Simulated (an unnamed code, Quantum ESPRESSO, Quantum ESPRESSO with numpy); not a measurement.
# GaN: band edges in two programs, part 2 of 4

Aim: do two plane-wave programs agree on the gap, masses and deformation potentials of GaN?

Quantum ESPRESSO 7.5 and the unnamed code; DFT LDA, scalar-relativistic, plane waves, PseudoDojo norm-conserving pseudopotentials.

So far, gap on the ground-state mesh (eV): step 2 (ground state, Quantum ESPRESSO) 2.01.

## (3) Bands over the whole zone, Quantum ESPRESSO

A mesh of 22×22×22 points at fixed density shows where the extrema lie and feeds the interpolation.

Contents of nscf.in:

```
&CONTROL
  verbosity = 'high'
  calculation = 'nscf'
  prefix      = 'x'
  outdir      = './tmp'
  pseudo_dir  = './pseudo'
/
&SYSTEM
  nbnd = 17
  ibrav       = 0
  nat         = 2
  ntyp        = 2
  ecutwfc     = 84.0
  occupations = 'fixed'
/
&ELECTRONS
  diago_full_acc = .true.
  diago_thr_init = 1.0d-9
  conv_thr         = 1.0d-12
  mixing_beta      = 0.7
  electron_maxstep = 100
/
ATOMIC_SPECIES
 Ga     69.7230  Ga.upf
 N      14.0070  N.upf
CELL_PARAMETERS angstrom
     0.000000000    2.226519994    2.226519994
     2.226519994    0.000000000    2.226519994
     2.226519994    2.226519994    0.000000000
ATOMIC_POSITIONS crystal
 Ga     0.000000000   0.000000000   0.000000000
 N      0.750000000   0.750000000   0.750000000
K_POINTS automatic
 22 22 22 0 0 0
```

Started as:

```bash
$ OMP_NUM_THREADS=1 mpirun -n 4 pw.x -nk 4 -in nscf.in > nscf.out
```

The program printed:

```text
[banner, memory and clock lines left out]
Program PWSCF v.7.5

     Atomic positions and unit cell read from directory:
     ./tmp/x.save/

     Message from routine setup:
     using ibrav=0 with symmetry is DISCOURAGED, use correct ibrav instead

     G-vector sticks info

     bravais-lattice index     =            0
     lattice parameter (alat)  =       5.9503  a.u.
     unit-cell volume          =     148.9726 (a.u.)^3
     number of atoms/cell      =            2
     number of atomic types    =            2
     number of electrons       =        18.00
     number of Kohn-Sham states=           17
     kinetic-energy cutoff     =      84.0000  Ry
     charge density cutoff     =     336.0000  Ry
     Exchange-correlation= SLA  PW   NOGX NOGC
                           (   1   4   0   0   0   0   0)

     celldm(1)=   5.950322  celldm(2)=   0.000000  celldm(3)=   0.000000
     celldm(4)=   0.000000  celldm(5)=   0.000000  celldm(6)=   0.000000

     crystal axes: (cart. coord. in units of alat)
               a(1) = (   0.000000   0.707107   0.707107 )
               a(2) = (   0.707107   0.000000   0.707107 )
               a(3) = (   0.707107   0.707107   0.000000 )

     reciprocal axes: (cart. coord. in units 2 pi/alat)
               b(1) = ( -0.707107  0.707107  0.707107 )
               b(2) = (  0.707107 -0.707107  0.707107 )
               b(3) = (  0.707107  0.707107 -0.707107 )

     PseudoPot. # 1 for Ga read from file:
     ./pseudo/Ga.upf
     Pseudo is Norm-conserving + core correction, Zval = 13.0
     Using radial grid of 1858 points,  6 beta functions with:
                l(1) =   0
                l(2) =   0
                l(3) =   1
                l(4) =   1
                l(5) =   2
                l(6) =   2

     PseudoPot. # 2 for N  read from file:
     ./pseudo/N.upf
     Pseudo is Norm-conserving + core correction, Zval =  5.0
     Using radial grid of 1058 points,  4 beta functions with:
                l(1) =   0
                l(2) =   0
                l(3) =   1
                l(4) =   1

     atomic species   valence    mass     pseudopotential
     Ga               13.00    69.72300     Ga( 1.00)
     N                 5.00    14.00700     N ( 1.00)

     24 Sym. Ops. (no inversion) found

   Cartesian axes

     site n.     atom                  positions (alat units)
         1        Ga     tau(   1) = (   0.0000000   0.0000000   0.0000000  )
         2        N      tau(   2) = (   1.0606602   1.0606602   1.0606602  )

   Crystallographic axes

     site n.     atom                  positions (cryst. coord.)
         1        Ga     tau(   1) = (  0.0000000  0.0000000  0.0000000  )
         2        N      tau(   2) = (  0.7500000  0.7500000  0.7500000  )

     number of k points=   328
                       cart. coord. in units 2pi/alat
        k(    1) = (   0.0000000   0.0000000   0.0000000), wk =   0.0001878
        k(    2) = (   0.0321412   0.0321412  -0.0321412), wk =   0.0015026
        k(    3) = (   0.0642824   0.0642824  -0.0642824), wk =   0.0015026
        k(    4) = (   0.0964237   0.0964237  -0.0964237), wk =   0.0015026
        k(    5) = (   0.1285649   0.1285649  -0.1285649), wk =   0.0015026
        k(    6) = (   0.1607061   0.1607061  -0.1607061), wk =   0.0015026
        [...]

                       cryst. coord.
        k(    1) = (   0.0000000   0.0000000   0.0000000), wk =   0.0001878
        k(    2) = (   0.0000000   0.0000000   0.0454545), wk =   0.0015026
        k(    3) = (   0.0000000   0.0000000   0.0909091), wk =   0.0015026
        k(    4) = (   0.0000000   0.0000000   0.1363636), wk =   0.0015026
        k(    5) = (   0.0000000   0.0000000   0.1818182), wk =   0.0015026
        k(    6) = (  -0.0000000  -0.0000000   0.2272727), wk =   0.0015026
        [...]

     Dense  grid:    15473 G-vectors     FFT dimensions: (  36,  36,  36)

     The potential is recalculated from file :
     ./tmp/x.save/charge-density

     Starting wfcs are   13 randomized atomic wfcs +    4 random wfcs

     Band Structure Calculation
     Davidson diagonalization with overlap

     Computing kpt #:     1  of    82 on this pool

     Computing kpt #:     2  of    82 on this pool

     Computing kpt #:     3  of    82 on this pool

     Computing kpt #:     4  of    82 on this pool

     Computing kpt #:     5  of    82 on this pool

     Computing kpt #:     6  of    82 on this pool

     Computing kpt #:     7  of    82 on this pool

     Computing kpt #:     8  of    82 on this pool

     Computing kpt #:     9  of    82 on this pool

     Computing kpt #:    10  of    82 on this pool

     Computing kpt #:    11  of    82 on this pool

     Computing kpt #:    12  of    82 on this pool

     Computing kpt #:    13  of    82 on this pool

     Computing kpt #:    14  of    82 on this pool

     Computing kpt #:    15  of    82 on this pool

     Computing kpt #:    16  of    82 on this pool

[...]
Computing kpt #:    75  of    82 on this pool

     Computing kpt #:    76  of    82 on this pool

     Computing kpt #:    77  of    82 on this pool

     Computing kpt #:    78  of    82 on this pool

     Computing kpt #:    79  of    82 on this pool

     Computing kpt #:    80  of    82 on this pool

     Computing kpt #:    81  of    82 on this pool

     Computing kpt #:    82  of    82 on this pool

     ethr =  1.00E-09,  avg # of iterations = 27.6

     End of band structure calculation

          k = 0.0000 0.0000 0.0000 (  1917 PWs)   bands (ev):

    -5.2860  -2.8733  -2.8733  -2.8733  -2.5254  -2.5254  10.8148  10.8148
    10.8148  12.8241  21.2004  21.2004  21.2004  28.6012  29.7744  29.7744
    29.7744

          k = 0.0321 0.0321-0.0321 (  1926 PWs)   bands (ev):

    -5.2608  -2.8701  -2.8701  -2.8658  -2.5258  -2.5258  10.5321  10.7905
    10.7905  13.0514  21.0787  21.2392  21.2392  28.6981  29.2755  29.2755
    29.6979

          k = 0.0643 0.0643-0.0643 (  1946 PWs)   bands (ev):

    -5.1878  -2.8609  -2.8609  -2.8411  -2.5267  -2.5267   9.8908  10.7206
    10.7206  13.5265  20.7699  21.3441  21.3441  28.5446  28.5938  28.5938
    30.0174

          k = 0.0964 0.0964-0.0964 (  1934 PWs)   bands (ev):

    -5.0743  -2.8471  -2.8471  -2.7921  -2.5274  -2.5274   9.0989  10.6137
    10.6137  14.0412  20.3884  21.4826  21.4826  28.0475  28.0613  28.0613
    30.9190

     [... levels at further points cut ...]
          k =-0.7071 0.3214-0.0000 (  1924 PWs)   bands (ev):

    -4.1855  -2.7204  -2.6805  -2.5216  -2.5070  -0.2897   4.8899   6.9438
     6.9738  16.9416  19.3685  21.3864  21.9297  26.2312  30.4081  34.7654
    35.4941

     highest occupied, lowest unoccupied level (ev):    10.8148   12.8241

     XML data file, pseudopotentials, collected wavefunctions
```

This step gave:

* gap on the band mesh: 2.009 eV

## (4) Effective masses, Quantum ESPRESSO

The curvature is taken from levels at small steps around each extremum, in 13 directions and at two step lengths.

bands.in, as its differences from nscf.in of step 3:

```diff
@@ -2,3 +2,3 @@
   verbosity = 'high'
-  calculation = 'nscf'
+  calculation = 'bands'
   prefix      = 'x'
@@ -32,3 +32,12 @@
  N      0.750000000   0.750000000   0.750000000
-K_POINTS automatic
- 22 22 22 0 0 0
+K_POINTS crystal
+ 106
+   0.000000000  0.000000000  0.000000000 1
+   0.000000000  0.002834893  0.002834893 1
+   0.002834893  0.000000000  0.002834893 1
+   0.002834893  0.002834893  0.000000000 1
+   0.002004572  0.002004572  0.004009145 1
+  -0.002004572  0.002004572  0.000000000 1
+   0.002004572  0.004009145  0.002004572 1
+  -0.002004572  0.000000000  0.002004572 1
+      [... 98 more points cut here ...]
```

Started as:

```bash
$ OMP_NUM_THREADS=1 mpirun -n 4 pw.x -nk 4 -in bands.in > bands.out
```

The program printed:

```text
[banner, memory and clock lines left out]
Program PWSCF v.7.5

     Atomic positions and unit cell read from directory:
     ./tmp/x.save/

     Message from routine setup:
     using ibrav=0 with symmetry is DISCOURAGED, use correct ibrav instead

     G-vector sticks info

     bravais-lattice index     =            0
     lattice parameter (alat)  =       5.9503  a.u.
     unit-cell volume          =     148.9726 (a.u.)^3
     number of atoms/cell      =            2
     number of atomic types    =            2
     number of electrons       =        18.00
     number of Kohn-Sham states=           17
     kinetic-energy cutoff     =      84.0000  Ry
     charge density cutoff     =     336.0000  Ry
     Exchange-correlation= SLA  PW   NOGX NOGC
                           (   1   4   0   0   0   0   0)

     celldm(1)=   5.950322  celldm(2)=   0.000000  celldm(3)=   0.000000
     celldm(4)=   0.000000  celldm(5)=   0.000000  celldm(6)=   0.000000

     crystal axes: (cart. coord. in units of alat)
               a(1) = (   0.000000   0.707107   0.707107 )
               a(2) = (   0.707107   0.000000   0.707107 )
               a(3) = (   0.707107   0.707107   0.000000 )

     reciprocal axes: (cart. coord. in units 2 pi/alat)
               b(1) = ( -0.707107  0.707107  0.707107 )
               b(2) = (  0.707107 -0.707107  0.707107 )
               b(3) = (  0.707107  0.707107 -0.707107 )

     PseudoPot. # 1 for Ga read from file:
     ./pseudo/Ga.upf
     Pseudo is Norm-conserving + core correction, Zval = 13.0
     Using radial grid of 1858 points,  6 beta functions with:
                l(1) =   0
                l(2) =   0
                l(3) =   1
                l(4) =   1
                l(5) =   2
                l(6) =   2

     PseudoPot. # 2 for N  read from file:
     ./pseudo/N.upf
     Pseudo is Norm-conserving + core correction, Zval =  5.0
     Using radial grid of 1058 points,  4 beta functions with:
                l(1) =   0
                l(2) =   0
                l(3) =   1
                l(4) =   1

     atomic species   valence    mass     pseudopotential
     Ga               13.00    69.72300     Ga( 1.00)
     N                 5.00    14.00700     N ( 1.00)

     24 Sym. Ops. (no inversion) found

   Cartesian axes

     site n.     atom                  positions (alat units)
         1        Ga     tau(   1) = (   0.0000000   0.0000000   0.0000000  )
         2        N      tau(   2) = (   1.0606602   1.0606602   1.0606602  )

   Crystallographic axes

     site n.     atom                  positions (cryst. coord.)
         1        Ga     tau(   1) = (  0.0000000  0.0000000  0.0000000  )
         2        N      tau(   2) = (  0.7500000  0.7500000  0.7500000  )

     number of k points=   106
                       cart. coord. in units 2pi/alat
        k(    1) = (   0.0000000   0.0000000   0.0000000), wk =   0.0188679
        k(    2) = (   0.0040091  -0.0000000   0.0000000), wk =   0.0188679
        k(    3) = (  -0.0000000   0.0040091   0.0000000), wk =   0.0188679
        k(    4) = (   0.0000000  -0.0000000   0.0040091), wk =   0.0188679
        k(    5) = (   0.0028349   0.0028349  -0.0000000), wk =   0.0188679
        k(    6) = (   0.0028349  -0.0028349  -0.0000000), wk =   0.0188679
        [...]

                       cryst. coord.
        k(    1) = (   0.0000000   0.0000000   0.0000000), wk =   0.0188679
        k(    2) = (  -0.0000000   0.0028349   0.0028349), wk =   0.0188679
        k(    3) = (   0.0028349  -0.0000000   0.0028349), wk =   0.0188679
        k(    4) = (   0.0028349   0.0028349  -0.0000000), wk =   0.0188679
        k(    5) = (   0.0020046   0.0020046   0.0040091), wk =   0.0188679
        k(    6) = (  -0.0020046   0.0020046  -0.0000000), wk =   0.0188679
        [...]

     Dense  grid:    15473 G-vectors     FFT dimensions: (  36,  36,  36)

     The potential is recalculated from file :
     ./tmp/x.save/charge-density

     Starting wfcs are   13 randomized atomic wfcs +    4 random wfcs

     Band Structure Calculation
     Davidson diagonalization with overlap

     Computing kpt #:     1  of    27 on this pool

     Computing kpt #:     2  of    27 on this pool

     Computing kpt #:     3  of    27 on this pool

     Computing kpt #:     4  of    27 on this pool

     Computing kpt #:     5  of    27 on this pool

     Computing kpt #:     6  of    27 on this pool

     Computing kpt #:     7  of    27 on this pool

     Computing kpt #:     8  of    27 on this pool

     Computing kpt #:     9  of    27 on this pool

     Computing kpt #:    10  of    27 on this pool

     Computing kpt #:    11  of    27 on this pool

     Computing kpt #:    12  of    27 on this pool

     Computing kpt #:    13  of    27 on this pool

     Computing kpt #:    14  of    27 on this pool

     Computing kpt #:    15  of    27 on this pool

     Computing kpt #:    16  of    27 on this pool

[...]
Computing kpt #:    20  of    27 on this pool

     Computing kpt #:    21  of    27 on this pool

     Computing kpt #:    22  of    27 on this pool

     Computing kpt #:    23  of    27 on this pool

     Computing kpt #:    24  of    27 on this pool

     Computing kpt #:    25  of    27 on this pool

     Computing kpt #:    26  of    27 on this pool

     Computing kpt #:    27  of    27 on this pool

     ethr =  1.00E-09,  avg # of iterations = 33.0

     End of band structure calculation

          k = 0.0000 0.0000 0.0000 (  1917 PWs)   bands (ev):

    -5.2860  -2.8733  -2.8733  -2.8733  -2.5254  -2.5254  10.8148  10.8148
    10.8148  12.8241  21.2004  21.2004  21.2004  28.6012  29.7744  29.7744
    29.7744

          k = 0.0040-0.0000 0.0000 (  1917 PWs)   bands (ev):

    -5.2859  -2.8733  -2.8733  -2.8733  -2.5254  -2.5254  10.8135  10.8145
    10.8145  12.8254  21.1996  21.2007  21.2007  28.6020  29.7644  29.7750
    29.7750

          k =-0.0000 0.0040 0.0000 (  1917 PWs)   bands (ev):

    -5.2859  -2.8733  -2.8733  -2.8733  -2.5254  -2.5254  10.8135  10.8145
    10.8145  12.8254  21.1996  21.2007  21.2007  28.6020  29.7644  29.7750
    29.7750

          k = 0.0000-0.0000 0.0040 (  1917 PWs)   bands (ev):

    -5.2859  -2.8733  -2.8733  -2.8733  -2.5254  -2.5254  10.8135  10.8145
    10.8145  12.8254  21.1996  21.2007  21.2007  28.6020  29.7644  29.7750
    29.7750

     [... levels at further points cut ...]
          k = 0.0087-0.0087-0.0087 (  1917 PWs)   bands (ev):

    -5.2841  -2.8731  -2.8731  -2.8728  -2.5254  -2.5254  10.7920  10.8130
    10.8130  12.8429  21.1912  21.2033  21.2033  28.6113  29.7199  29.7199
    29.7648

     XML data file, pseudopotentials, collected wavefunctions
```

Numbers from this step:

```
gap                             : 2.009 eV
least direct gap at the extrema : 2.009 eV
```

Principal masses from central differences at 0.008 and 0.03 1/Å; none where several bands meet, where no mass tensor could be fitted or where the gap at the point is too small for a parabola; 0.04 and 0.08 1/Å away from Γ, extrapolated to zero step, since the plane-wave count jumps with k. Band extrema:

| band | point | k1 | k2 | k3 | valleys in the zone | degeneracy | E - E_VBM (eV) | direct gap there (eV) | m1 (m_e) | m2 (m_e) | m3 (m_e) | DOS mass of one valley (m_e) | conductivity mass (m_e) | non-parabolicity (1/eV) |
| --- | --- | --- | --- | --- | --- | --- | --- | --- | --- | --- | --- | --- | --- | --- |
| conduction | Γ | 0 | 0 | 0 | 1 | 1 | 2.009 | 2.009 | 0.181 | 0.181 | 0.181 | 0.181 | 0.181 | - |
| valence | Γ | 0 | 0 | 0 | 1 | 3 | 0 | 2.009 | - | - | - | - | - | - |

Cartesian directions of the cell. Directional masses, by row:

| band | point | branch from the edge | offset from the edge (eV) | m along 100 (m_e) | m along 010 (m_e) | m along 001 (m_e) | m along 110 (m_e) | m along 101 (m_e) | m along 011 (m_e) | m along 111 (m_e) |
| --- | --- | --- | --- | --- | --- | --- | --- | --- | --- | --- |
| conduction | Γ | 1 | 0 | 0.181 | 0.181 | 0.181 | 0.181 | 0.181 | 0.181 | 0.181 |
| valence | Γ | 1 | 0 | 0.85 | 0.85 | 0.85 | 5.1 | 5.1 | 5.1 | 1.91 |
| valence | Γ | 2 | 0 | 0.85 | 0.85 | 0.85 | 0.849 | 0.849 | 0.849 | 1.91 |
| valence | Γ | 3 | 0 | 0.185 | 0.185 | 0.185 | 0.157 | 0.157 | 0.157 | 0.149 |

The refined gap is 2.009 eV, within a few meV of the value on the ground-state mesh. The valence top is threefold here, which spin–orbit coupling would split.

## (5) Transport from the interpolated bands, Quantum ESPRESSO

The bands are interpolated by star functions and summed on a fine mesh. With rigid bands and one relaxation time τ, the Seebeck coefficient is free of τ and the conductivities scale with it.

This step: DFT LDA, scalar-relativistic, plane waves, PseudoDojo norm-conserving pseudopotentials (Quantum ESPRESSO with numpy post-processing).

This step gave:

- hole density-of-states mass at 300 K: 2.76 m_e, all valleys
- electron density-of-states mass at 300 K: 0.188 m_e, all valleys; rough where light
- gap used: 2.009 eV

Mean of the diagonal. Seebeck coefficient against n-type doping:

| n-type doping (cm^-3) | 300 K (μV/K) | 600 K (μV/K) | 900 K (μV/K) |
| --- | --- | --- | --- |
| 1.0e17 | -476 | -568 | -623 |
| 1.0e18 | -281 | -370 | -426 |
| 3.0e18 | -194 | -278 | -333 |
| 1.0e19 | - | -184 | -234 |
| 3.0e19 | -59.4 | -112 | -154 |
| 1.0e20 | -29.5 | -58.9 | -86.9 |
| 3.0e20 | -15.9 | -33.4 | -50.1 |
| 1.0e21 | -8.9 | - | - |

Mean of the diagonal. The Seebeck coefficient by p-type doping:

| p-type doping (cm^-3) | 300 K (μV/K) | 600 K (μV/K) | 900 K (μV/K) |
| --- | --- | --- | --- |
| 1.0e17 | 836 | 918 | 968 |
| 1.0e18 | 637 | 719 | 770 |
| 3.0e18 | 543 | 624 | 675 |
| 1.0e19 | 439 | 521 | 572 |
| 3.0e19 | 345 | 426 | 477 |
| 1.0e20 | 244 | 324 | 374 |
| 3.0e20 | 156 | 233 | 282 |
| 1.0e21 | 80.2 | 142 | 186 |

Settings: bands on 22×22×22 points, 2036 star functions (5 a point), sums on 120×120×120; no shift of the gap.

The thermal density-of-states mass of electrons, 0.19 mₑ, agrees with 0.18 mₑ from the curvature and the valley count.

[end of part 2 of 4]

[Launcher and loader lines and one remark on files are left out of these logs.]

[Logs are printed without paths, hosts, clocks, repeated set-up lines and the standing remarks that a program may print on its own settings, such as how far it seeks lower states.]

[Hosts, paths, dates, database ids (printed as entryN), source tags and the programs' standing remarks are cut or masked in the printed files.]
